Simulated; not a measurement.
# Levels of theory for the phonons of Co3O4 (Fd-3m)

Aim: how much do the phonons of Co3O4 (Fd-3m) hang on the functional and the potentials, and what does each cost?

Calculated with an electronic-structure code; DFT PBEsol+U, scalar-relativistic, plane waves, PAW; PAW set soft_1, in the first sound run; inputs show where later runs differ.

The database entry behind the starting cell differs from later determinations by our own check (0.1 to 0.3 % short, probably kX units), so it need not match the best structure at ambient conditions.

In doubt: warnings of the run leave room for a lower electronic state (steps 2, 4, 5), so energies may not be the lowest and differences between runs may mislead.

### 1. The structure

The structure is cubic, space group Fd-3m (No. 227). The conventional cell has a = 8.065 Å, b = 8.065 Å, c = 8.065 Å, α = 90.00°, β = 90.00°, γ = 90.00°. Nearest to Co lie 6 O at 1.92 Å. Co has 4 O at 1.93 Å nearest. O has 4 Co at 1.92 to 1.93 Å nearest. Farther neighbours and most contacts between anions are not listed.

### 2. A magnetic order at the starting cell, 14 atoms

Phonons depend on the magnetic state, so simple orders are compared first, at the starting cell. This run starts ferromagnetic.

The input, input.yaml:

```yaml
crystal:
  lattice:
    - [0.0, 4.0325, 4.0325]
    - [4.0325, 0.0, 4.0325]
    - [4.0325, 4.0325, 0.0]
  atoms:
    - { symbol: Co, position: [0.625, 0.625, 0.625] }
    - { symbol: Co, position: [0.125, 0.625, 0.625] }
    - { symbol: Co, position: [0.625, 0.625, 0.125] }
    - { symbol: Co, position: [0.625, 0.125, 0.625] }
    - { symbol: Co, position: [0.0, 0.0, 0.0], spin: 3.0 }
    - { symbol: Co, position: [0.25, 0.25, 0.25], spin: 3.0 }
    - { symbol: O, position: [0.388, 0.388, 0.388] }
    - { symbol: O, position: [0.414, 0.862, 0.862] }
    - { symbol: O, position: [0.388, 0.388, 0.836] }
    - { symbol: O, position: [0.862, 0.414, 0.862] }
    - { symbol: O, position: [0.836, 0.388, 0.388] }
    - { symbol: O, position: [0.862, 0.862, 0.862] }
    - { symbol: O, position: [0.388, 0.836, 0.388] }
    - { symbol: O, position: [0.862, 0.862, 0.414] }
kpoints:
  mp_grid: { grid: [6, 6, 6] }
hamiltonian:
  xc: pbesol
  hubbard:
    sites: [{ species: Co, l: d, u_eff: 3.32 }]
    projectors: ortho-atomic
  pseudopotentials: { kind: paw, paw: { folder: soft_1 }, xc_functional: pbe }
scf:
  occupations: { method: gaussian, width: 0.05 }
  max_iter: 100
output:
  forces: true
  stress: true
  eigenvalues: true
  populations: true
magnetization:
  spin_polarized: true
```

Started as:

```
$ dft run input.yaml --threads 16 --pin off --max-ram 61440MiB --backend cuda --events-out ev --progress --plain --runs-dir out --max-vram 78GiB
```

Numbers of over 12 decimals in the logs are rounded to 6 here.

The log of the run:

```text
Engine: dft, aarch64-unknown-linux-gnu
Pseudopotentials: kind: paw
Pseudopotential: Co, paw, valence charge 17, recommended cutoff 420 eV (normal), soft_1/Co.paw
Pseudopotential: O, paw, valence charge 6, recommended cutoff 420 eV (normal), soft_1/O.paw
Functional definition: PBEsol
  exchange = pbesol_x
  correlation = pbesol_c
[...]
Crystal: 14 atoms, lattice volume = 131.145 Å³
[...]
site symbol       q [e]    m [muB]
     0     Co     15.8463     0.0656
     1     Co     15.8463     0.0656
     2     Co     15.8463     0.0656
     3     Co     15.8463     0.0656
     4     Co     15.7459     2.5995
     5     Co     15.7459     2.5995
     6      O      6.8078     0.0581
     7      O      6.8078     0.0581
     8      O      6.8078     0.0581
     9      O      6.8078     0.0581
    10      O      6.8078     0.0581
    11      O      6.8078     0.0581
    12      O      6.8078     0.0581
    13      O      6.8078     0.0581
  spilling = 0.004404 (of n_electrons = 150.000000)
[key lines of the parts left out:]
SCF converged after 16 iterations
P = ⅓ Tr σ = -2.2808 GPa (-22.808 kbar)
```

Elapsed: 6.6 s, on 1 × NVIDIA GB200 with 16 threads of Arm Neoverse V2, shared host; peak memory 1.6 GiB; 48 s of CPU time.

This step gave:

| Property | Result |
| --- | --- |
| magnetization | 6.000 μB |
| absolute magnetization | 6.052 μB |
| pressure | -2.281 GPa |
| gap on the k-mesh | 1.785 eV |
| volume per atom | 9.368 Å³ |
| gap by spin | 1.927, 1.849 eV |
| direct gap on mesh | 1.904 eV |

At this level the gap is 1.78 eV on the k-mesh of the self-consistent run, which can miss the band edges. The cell carries a net spin moment of 6.00 μB and an absolute one of 6.05 μB.

### 3. A magnetic order at the starting cell, 14 atoms (run 2)

Phonons depend on the magnetic state, so simple orders are compared first, at the starting cell. This run starts antiferromagnetic within the cell.

input.yaml: that of step 2 with these lines changed.

```diff
@@ -11,3 +11,3 @@
     - { symbol: Co, position: [0.0, 0.0, 0.0], spin: 3.0 }
-    - { symbol: Co, position: [0.25, 0.25, 0.25], spin: 3.0 }
+    - { symbol: Co, position: [0.25, 0.25, 0.25], spin: -3.0 }
     - { symbol: O, position: [0.388, 0.388, 0.388] }
```

The log of the run:

```text
[...]
Crystal: 14 atoms, lattice volume = 131.145 Å³
Basis set: ecut = 420 eV, 2637 PW (Γ), exchange–correlation on 80×80×80 points (8 copies of the dense FFT grid, shifted against one another)
Bands: 94, of which v1, the nominal top of the filled ones, is band 75 counted from 1 (74 counted from 0)
Symmetry: 24 space group operations
[...]
k-points: 16 of 216 (time reversal used)
[...]
site symbol       q [e]    m [muB]
     0     Co     15.8464    -0.0000
     1     Co     15.8464    -0.0000
     2     Co     15.8464    -0.0000
     3     Co     15.8464    -0.0000
     4     Co     15.7496     2.5875
     5     Co     15.7496    -2.5875
     6      O      6.8068    -0.0530
     7      O      6.8068     0.0530
     8      O      6.8068    -0.0530
     9      O      6.8068     0.0530
    10      O      6.8068    -0.0530
    11      O      6.8068     0.0530
    12      O      6.8068    -0.0530
    13      O      6.8068     0.0530
  spilling = 0.004406 (of n_electrons = 150.000000)
[key lines of the parts left out:]
SCF converged after 17 iterations
P = ⅓ Tr σ = -2.4750 GPa (-24.750 kbar)
```

The job ended after 6.2 s (1 × NVIDIA GB200 with 16 threads; peak memory 1.6 GiB).

The cell carries a net spin moment of 0.00 μB and an absolute one of 5.68 μB, so the moments cancel.

### 4. A magnetic order at the starting cell, 28 atoms

Phonons depend on the magnetic state, so simple orders are compared first, at the starting cell. This run starts antiferromagnetic, q = (0.5, 0.5, 0.5).

System of this step: Co3O4 (Fd-3m). It takes space group Fd-3m (No. 227, cubic). Conventional cell: a = 8.065 Å, b = 8.065 Å, c = 8.065 Å, α = 90.00°, β = 90.00°, γ = 90.00°. Nearest to Co lie 6 O at 1.92 Å. Nearest to Co lie 4 O at 1.93 Å. Nearest to O lie 4 Co at 1.92 to 1.93 Å. Nearest to O lie 4 Co at 1.92 to 1.93 Å. Farther neighbours and most contacts between anions are not listed.

The input, input.yaml:

```yaml
crystal:
  lattice:
    - [4.0325, 0.0, -4.0325]
    - [4.0325, -4.0325, 0.0]
    - [-4.0325, -4.0325, -8.065]
  atoms:
    - { symbol: Co, position: [0.625, 0.1875, 0.5625] }
    - { symbol: Co, position: [0.625, 0.6875, 0.0625] }
    - { symbol: Co, position: [0.625, 0.4375, 0.8125] }
    - { symbol: Co, position: [0.625, 0.9375, 0.3125] }
    - { symbol: Co, position: [0.125, 0.4375, 0.8125] }
    - { symbol: Co, position: [0.125, 0.9375, 0.3125] }
    - { symbol: Co, position: [0.625, 0.9375, 0.8125] }
    - { symbol: Co, position: [0.625, 0.4375, 0.3125] }
    - { symbol: Co, position: [0.0, 0.5, 0.5], spin: -3.0 }
    - { symbol: Co, position: [0.0, 0.0, 0.0], spin: 3.0 }
    - { symbol: Co, position: [0.25, 0.375, 0.125], spin: -3.0 }
    - { symbol: Co, position: [0.25, 0.875, 0.625], spin: 3.0 }
    - { symbol: O, position: [0.388, 0.306, 0.918] }
    - { symbol: O, position: [0.388, 0.806, 0.418] }
    - { symbol: O, position: [0.862, 0.293, 0.431] }
    - { symbol: O, position: [0.862, 0.793, 0.931] }
    - { symbol: O, position: [0.836, 0.082, 0.694] }
    - { symbol: O, position: [0.836, 0.582, 0.194] }
    - { symbol: O, position: [0.862, 0.845, 0.431] }
    - { symbol: O, position: [0.862, 0.345, 0.931] }
    - { symbol: O, position: [0.388, 0.082, 0.694] }
    - { symbol: O, position: [0.388, 0.582, 0.194] }
    - { symbol: O, position: [0.862, 0.069, 0.207] }
    - { symbol: O, position: [0.862, 0.569, 0.707] }
    - { symbol: O, position: [0.388, 0.53, 0.694] }
    - { symbol: O, position: [0.388, 0.03, 0.194] }
    - { symbol: O, position: [0.414, 0.293, 0.431] }
    - { symbol: O, position: [0.414, 0.793, 0.931] }
kpoints:
  mp_grid: { grid: [6, 6, 6] }
hamiltonian:
  xc: pbesol
  hubbard:
    sites: [{ species: Co, l: d, u_eff: 3.32 }]
    projectors: ortho-atomic
  pseudopotentials: { kind: paw, paw: { folder: soft_1 }, xc_functional: pbe }
scf:
  occupations: { method: gaussian, width: 0.05 }
  max_iter: 100
output:
  forces: true
  stress: true
  eigenvalues: true
  populations: true
magnetization:
  spin_polarized: true
```

The log of the run:

```text
[...]
Crystal: 28 atoms, lattice volume = 262.291 Å³
Basis set: ecut = 420 eV, 5173 PW (Γ), exchange–correlation on 80×80×144 points (8 copies of the dense FFT grid, shifted against one another)
Bands: 188, of which v1, the nominal top of the filled ones, is band 150 counted from 1 (149 counted from 0)
Symmetry: 12 space group operations
[...]
k-points: 32 of 216
[...]
Starting moments: Σ|m| = 12 μB on 4 of 28 sites
[...]
Occupation matrices written to <dir>
--- Löwdin populations: 28 sites ---
  site symbol       q [e]    m [muB]
     0     Co     15.8464     0.0000
     1     Co     15.8464     0.0000
     2     Co     15.8457     0.0200
     3     Co     15.8457    -0.0200
     4     Co     15.8457     0.0200
     5     Co     15.8457    -0.0200
     6     Co     15.8457     0.0200
     7     Co     15.8457    -0.0200
[...]
24      O      6.8072     0.0587
    25      O      6.8072    -0.0587
    26      O      6.8072    -0.0587
    27      O      6.8072     0.0587
  spilling = 0.004403 (of n_electrons = 300.000000)
[key lines of the parts left out:]
SCF converged after 24 iterations
```

The job ended after 33 s (1 × NVIDIA GB200 with 16 threads; peak memory 6.8 GiB; 3.3 min of CPU time).

At this level the gap is 1.84 eV on the k-mesh of the self-consistent run, which can miss the band edges. The cell carries a net spin moment of 0.00 μB and an absolute one of 12.02 μB, so the moments cancel.

### 5. A magnetic order at the starting cell, 28 atoms (run 2)

Phonons depend on the magnetic state, so simple orders are compared first, at the starting cell. This run starts antiferromagnetic, q = (0.5, 0.5, 0).

The input, input.yaml:

```yaml
crystal:
  lattice:
    - [4.0325, -4.0325, 0.0]
    - [-4.0325, -4.0325, 0.0]
    - [0.0, 0.0, -8.065]
  atoms:
    - { symbol: Co, position: [0.5, 0.25, 0.875] }
    - { symbol: Co, position: [0.0, 0.75, 0.375] }
    - { symbol: Co, position: [0.75, 0.5, 0.125] }
    - { symbol: Co, position: [0.25, 0.0, 0.625] }
    - { symbol: Co, position: [0.5, 0.75, 0.875] }
    - { symbol: Co, position: [0.0, 0.25, 0.375] }
    - { symbol: Co, position: [0.25, 0.5, 0.125] }
    - { symbol: Co, position: [0.75, 0.0, 0.625] }
    - { symbol: Co, position: [0.5, 0.5, 0.5], spin: -3.0 }
    - { symbol: Co, position: [0.0, 0.0, 0.0], spin: 3.0 }
    - { symbol: Co, position: [0.5, 0.0, 0.25], spin: -3.0 }
    - { symbol: Co, position: [0.0, 0.5, 0.75], spin: 3.0 }
    - { symbol: O, position: [0.5, 0.724, 0.112] }
    - { symbol: O, position: [0.0, 0.224, 0.612] }
    - { symbol: O, position: [0.724, 0.0, 0.862] }
    - { symbol: O, position: [0.224, 0.5, 0.362] }
    - { symbol: O, position: [0.5, 0.276, 0.112] }
    - { symbol: O, position: [0.0, 0.776, 0.612] }
    - { symbol: O, position: [0.276, 0.0, 0.862] }
    - { symbol: O, position: [0.776, 0.5, 0.362] }
    - { symbol: O, position: [0.276, 0.5, 0.888] }
    - { symbol: O, position: [0.776, 0.0, 0.388] }
    - { symbol: O, position: [0.5, 0.776, 0.638] }
    - { symbol: O, position: [0.0, 0.276, 0.138] }
    - { symbol: O, position: [0.724, 0.5, 0.888] }
    - { symbol: O, position: [0.224, 0.0, 0.388] }
    - { symbol: O, position: [0.5, 0.224, 0.638] }
    - { symbol: O, position: [0.0, 0.724, 0.138] }
kpoints:
  mp_grid: { grid: [6, 6, 4] }
hamiltonian:
  xc: pbesol
  hubbard:
    sites: [{ species: Co, l: d, u_eff: 3.32 }]
    projectors: ortho-atomic
  pseudopotentials: { kind: paw, paw: { folder: soft_1 }, xc_functional: pbe }
scf:
  occupations: { method: gaussian, width: 0.05 }
  max_iter: 100
output:
  forces: true
  stress: true
  eigenvalues: true
  populations: true
magnetization:
  spin_polarized: true
```

The log of the run:

```text
[...]
Crystal: 28 atoms, lattice volume = 262.291 Å³
Basis set: ecut = 420 eV, 5175 PW (Γ), exchange–correlation on 80×80×108 points (8 copies of the dense FFT grid, shifted against one another)
Bands: 188, of which v1, the nominal top of the filled ones, is band 150 counted from 1 (149 counted from 0)
Symmetry: 8 space group operations
[...]
k-points: 48 of 144
[...]
Starting moments: Σ|m| = 12 μB on 4 of 28 sites
[...]
Occupation matrices written to <dir>
--- Löwdin populations: 28 sites ---
  site symbol       q [e]    m [muB]
     0     Co     15.8455     0.0216
     1     Co     15.8455    -0.0216
     2     Co     15.8465     0.0000
     3     Co     15.8465     0.0000
     4     Co     15.8455     0.0216
     5     Co     15.8455    -0.0216
     6     Co     15.8465     0.0000
     7     Co     15.8465     0.0000
[...]
24      O      6.8075     0.0605
    25      O      6.8075    -0.0605
    26      O      6.8072    -0.0589
    27      O      6.8072     0.0589
  spilling = 0.004404 (of n_electrons = 300.000000)
[key lines of the parts left out:]
SCF converged after 24 iterations
```

Elapsed: 41 s, on 1 × NVIDIA GB200 with 16 threads; peak memory 9.6 GiB.

The cell carries a net spin moment of 0.00 μB and an absolute one of 11.91 μB, so the moments cancel.

### 6. Side by side

Times are for 1 × NVIDIA GB200 with 16 threads of Arm Neoverse V2, shared host. The runs compared:

```tsv
no.	k-mesh	magnetization (μB)	absolute magnetization (μB)	pressure (GPa)	gap on the k-mesh (eV)	direct gap on mesh (eV)	time	memory (GiB)
1	6×6×6	6.000	6.052	-2.281	1.785	1.904	6.6 s	1.6
2	6×6×6	0	5.684	-2.475	1.664	1.664	6.2 s	1.6
3	6×6×6	0	12.02	-2.391	1.844	1.934	33 s	6.8
4	6×6×4	0	11.91	-2.362	1.781	1.852	41 s	9.6
```

### 7. The orders compared

An antiferromagnetic start is carried into the relaxation if it ends more than 3 meV per atom below the ferromagnetic start.

This step gave:

* start carried on: ferromagnetic

Orders, by row:

```tsv
starting order	atoms	energy from the first start (meV/atom)	largest moment (μB)	gap on mesh (eV)	net moment of the cell (μB)	order kept
ferromagnetic	14	0	2.36	1.78	6	yes
antiferromagnetic within the cell	14	-1.8	2.35	1.66	0	yes
antiferromagnetic, q = (0.5, 0.5, 0.5)	28	-1.6	2.35	1.84	0	yes
antiferromagnetic, q = (0.5, 0.5, 0)	28	-1.1	2.36	1.78	0	yes
```

The start carried on is the ferromagnetic one.

(Continued in part 2 of 4.)

[Logs are printed without paths, hosts, clocks, repeated set-up lines and the standing remarks that a program may print on its own settings, such as how far it seeks lower states.]

[Hosts, paths, dates, database ids (printed as entryN), source tags and the programs' standing remarks are cut or masked in the printed files.]
